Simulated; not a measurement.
**CoO: exchange against the Hubbard U, a fit and a prediction**

One exchange coupling of CoO was computed for several values of U. Fit a simple law to all rows but one, and predict the row left out.

Calculated with an electronic-structure code; PBEsol with U = 3.5 eV on Co d; plane-wave spin-polarised DFT, collinear, default PAW files, exchange couplings from one run's states.

## (1) Set-up

It takes space group Fm-3m (No. 225, cubic). Conventional cell: a = 4.263 Å, b = 4.263 Å, c = 4.263 Å, α = 90.00°, β = 90.00°, γ = 90.00°. Nearest to Co lie 6 O at 2.13 Å. O has 6 Co at 2.13 Å nearest. Farther neighbours and most contacts between anions are not listed.

## (2) The reference run

The input, input.yaml:

```yaml
crystal:
  lattice:
    - [0.0, 2.1315, 2.1315]
    - [2.1315, 0.0, 2.1315]
    - [4.263, 4.263, 0.0]
  atoms:
    - { symbol: Co, position: [0.0, 0.0, 0.0], spin: 2.5 }
    - { symbol: Co, position: [0.0, 0.0, 0.5], spin: -2.5 }
    - { symbol: O, position: [0.5, 0.5, 0.25] }
    - { symbol: O, position: [0.5, 0.5, 0.75] }
magnetization:
  spin_polarized: true
kpoints:
  mp_grid: { grid: [10, 10, 5] }
  band_path:
    path:
      - [0.0, 0.0, 0.0]
      - [0.0, 0.0, -0.5]
      - [0.3125, 0.625, 0.125]
      - [0.3125, 0.6875, 0.5]
      - [0.5, 0.5, 0.5]
      - [0.0, 0.0, 0.0]
      - [0.34375, 0.6875, 0.6875]
    npoints: 11
hamiltonian:
  xc: pbesol
  hubbard:
    sites: [{ species: Co, l: d, u_eff: 3.5, starting_ns: occupation_matrices }]
scf:
  occupations: { method: fermi_dirac, width: 0.05 }
  lower_state_search: "off"
output:
  write_bands: true
  eigenstates:
    nscf_kmesh: { grid: [10, 10, 5] }
    top_band: c46
    exchange_couplings: { magnetic: [{ species: Co }] }
checkpoint:
  read: ground.run
```

The run is started by

```console
$ dft run input.yaml --threads 4 --pin off --max-ram 8192MiB --backend cpu --events-out ev --progress --plain --runs-dir out
```

Numbers of over 12 decimals in the logs are rounded to 6 here.

What it wrote:

```text
[...]
k-point 1 ↑: bands = [... 19 lower, 11.4789, 11.7201, 11.9448, 12.3740, 15.0371, 15.5836, 16.2092, 16.3292, ... 4 higher]
  k-point 2 ↑: bands = [... 19 lower, 11.6381, 11.8464, 12.3295, 12.4217, 15.0035, 16.0592, 16.1904, 16.9464, ... 4 higher]
  k-point 140 ↓: bands = [... 19 lower, 11.1267, 11.6680, 11.8001, 11.9815, 15.4004, 16.2941, 16.3118, 20.4615, ... 4 higher]
Occupation matrices written to <dir>
[key lines of the parts left out:]
SCF converged after 16 iterations
Magnetization: 0.0000 μB (23.0000 up, 23.0000 down)
Free energy (F): -11302.951558 eV
Fermi energy:    13.758459 eV
```

It took 6 min on 4 threads of Arm Neoverse V2, shared host; peak memory 1.2 GiB; 24 min of CPU time.

The state is antiferromagnetic, the couplings are taken by the formula for constrained moments, and E = −Σ J_ij e_i·e_j over ordered pairs of unit vectors. The series follows the Co–Co pairs at 4.26 Å that are the strongest in this run. The other runs read the same saved state with another U_eff and converge it again.

## (3) The series

| U (eV) | J (meV) | mean-field temperature (K) | largest moment (μB) | cheapest rotation on the mesh | gap |
| --- | --- | --- | --- | --- | --- |
| 0 | -13.34 | 654 | 2.37 | negative | none |
| 2.1 | ? | ? | ? | ? | ? |
| 3.5 | -7.449 | 400 | 2.53 | negative | open |
| 4.9 | -5.999 | 318 | 2.57 | negative | open |

The cheapest rotation is the lowest energy of a small turn of the moments; a negative one marks a state that is not the lowest by its couplings. Wanted: J at U = 2.1 eV.

## (4) The fit

As a first guess: antiferromagnetic exchange by virtual hops, direct or through an anion, goes as t²/(U + Δ) in its simplest form, with a hopping t and an offset Δ that U does not change. Then 1/|J| is a straight line in U: 1/|J| = a + b U.

| x = U | y = 1/\|J\| | x − x̄ | y − ȳ | fit |
| --- | --- | --- | --- | --- |
| 0 | 0.07496 | -2.80 | -0.0503 | 0.07384 |
| 3.5 | 0.1342 | 0.700 | 0.00895 | 0.1382 |
| 4.9 | 0.1667 | 2.1 | 0.0414 | 0.1639 |

With x̄ = 2.800 and ȳ = 0.1253, least squares gives b = Σ(x − x̄)(y − ȳ)/Σ(x − x̄)² = 0.01838 and a = ȳ − b x̄ = 0.07384. At x = 2.1 the line gives y = 0.1124, so J = -8.89 meV.

## (5) Outcome

```json
{"J predicted by the fit": "-8.89 meV", "J of the withheld run": "-9.02 meV", "mean-field temperature of the withheld run": "498 K", "largest moment of the withheld run": "2.47 μB", "its cheapest rotation and gap": "negative, open"}
```

The fit predicts -8.89 meV, and the withheld run gave -9.02 meV: a miss of 1.4 %. The line holds the rows used within 3 % of J. No offset Δ is read from this fit. In 4 of the 4 runs the program gave no Tyablikov temperature (state not lowest). In every row the state is not the lowest by its own couplings, so another order may lie lower. Where the cheapest rotation is negative the state is not the lowest by its own couplings, or nearly so, and the mean-field temperature can be that of another order; the fit is made on J alone.

Caveats: Temperatures are mean-field values for classical spins, which lie above the model's own transition. Against total energies, these couplings put the other orders at 75 meV («ferro +», self-consistent 89) and 93 meV («antiferro q=(0,1/2,1/2) +−», self-consistent 109) a magnetic atom above «antiferro q=(0,0,1/2) +−» (free energies at a smearing of 0.05 eV; pairs out to 9.0 Å, the last 1 Å of which moves the sums by up to 0.15 meV; q in fractions of the reciprocal vectors of the smallest cell). The cell is a database entry; whether it is the phase that this substance takes at low temperature was not checked, so the results belong to this structure alone. The program's own search for lower states was off in the run that this rests on.

[Logs and program files are shortened in this print: banners, set-up blocks, solver, clock and traceback lines can be left out without a mark of their own.]

[Logs are printed without paths, hosts, clocks, repeated set-up lines and the standing remarks that a program may print on its own settings, such as how far it seeks lower states.]

[Hosts, paths, dates, database ids (printed as entryN), source tags and the programs' standing remarks are cut or masked in the printed files.]

[Where a cell is said to come from a database of computed structures, the database is the Materials Project.]
